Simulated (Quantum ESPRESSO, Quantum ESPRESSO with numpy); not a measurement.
# GaP: strain of the first free axis against imposed strain, fitted and tested on a withheld row

System: GaP, 1 Ga and 1 P in the cell. From the study “GaP under biaxial strain, [111] free”.

Method: DFT PBEsol, scalar-relativistic, plane waves, GBRV ultrasoft pseudopotentials (Quantum ESPRESSO 7.5). Settings shared by all rows: cutoff 45 Ry, 8×8×8 k-mesh. Under compression the gap changes by -101 meV for each per cent of compression (line through 5 points, worst residual 10 meV). The strain splits the valence top: the next level lies 60 meV below it at -0.5 % and 108 meV below it at +1 %. Without spin–orbit coupling, spacings that are not well above its splitting, and the hole masses, are not those of the real crystal. Semilocal functionals usually give gaps that are too small, and light masses that are too light along with them. Spin–orbit coupling is left out, which can shift and split bands of the heavier elements.

In-plane strain imposed, axis [111] free.

The table, with one value held back:

```
imposed strain  strain of the first free axis
         -0.02                        0.00961
        -0.015                        0.00710
         -0.01                        0.00464
        -0.005                        0.00225
             0                       -0.00015
         0.005                       -0.00243
          0.01                              ?
         0.015                       -0.00693
          0.02                       -0.00914
```

Choose a law, fit it, and give the withheld strain of the first free axis (imposed strain = 0.01).

**Law.** Within linear elasticity a free axis answers in proportion to the imposed strain x; a constant takes up the residual stress of the start and a quadratic term the anharmonic part. In symbols, η = c0 + c1 x + c2 x².

**Fit.** Least squares on 8 rows gives c0 = -1.2594e-4, c1 = -0.468285 and c2 = 0.910473.

```csv
imposed strain,computed,fit,computed − fit
-0.02,0.00961,0.009604,0.000006
-0.015,0.00710,0.007103,-0.000003
-0.01,0.00464,0.004648,-0.000008
-0.005,0.00225,0.002238,0.000012
0,-0.00015,-0.000126,-0.000024
0.005,-0.00243,-0.002445,0.000015
0.015,-0.00693,-0.006945,0.000015
0.02,-0.00914,-0.009127,-0.000013
```

The ratio is c1 = -0.468.

**Prediction.** At imposed strain = 0.01 the law predicts -0.004718. The computed value is -0.00464, 0.000078 above the prediction (1.6 % of it). The row lies between fitted rows, so this is an interpolation. The miss is 5.8 times the rms residual of the fit, 0.000013.

Measured cost of this study's runs, whether or not they are used above (Quantum ESPRESSO's pw.x, PBEsol, GaP, 2 atoms, cutoff 45 Ry), all on 3 MPI ranks of Intel Xeon at 2.80GHz (Skylake/Cascade Lake), shared host:

| run | k-mesh | dense mesh | runs | wall time |
| --- | --- | --- | --- | --- |
| SCF | 6×6×6 | – | 1 | 6.9 s |
| cell relaxation | 8×8×8 | – | 1 | 34 s |
| SCF | 8×8×8 | – | 2 | 11 to 12 s each |
| relaxation of atoms | 8×8×8 | – | 17 | 15 to 40 s each |
| states at fixed density | 10×10×10 | 10×10×10 | 1 | 18 s |
| bands at fixed density | – | – | 34 | 3.7 to 28 s each |
| states at fixed density | 12×12×12 | 12×12×12 | 8 | 21 to 27 s each |

Each time is that of one step. Some steps read the files of earlier runs, which need not all be listed here.

[Launcher and loader lines and one remark on files are left out of these logs.]

[Logs are printed without paths, hosts, clocks, repeated set-up lines and the standing remarks that a program may print on its own settings, such as how far it seeks lower states.]

[Hosts, paths, dates, database ids (printed as entryN), source tags and the programs' standing remarks are cut or masked in the printed files.]
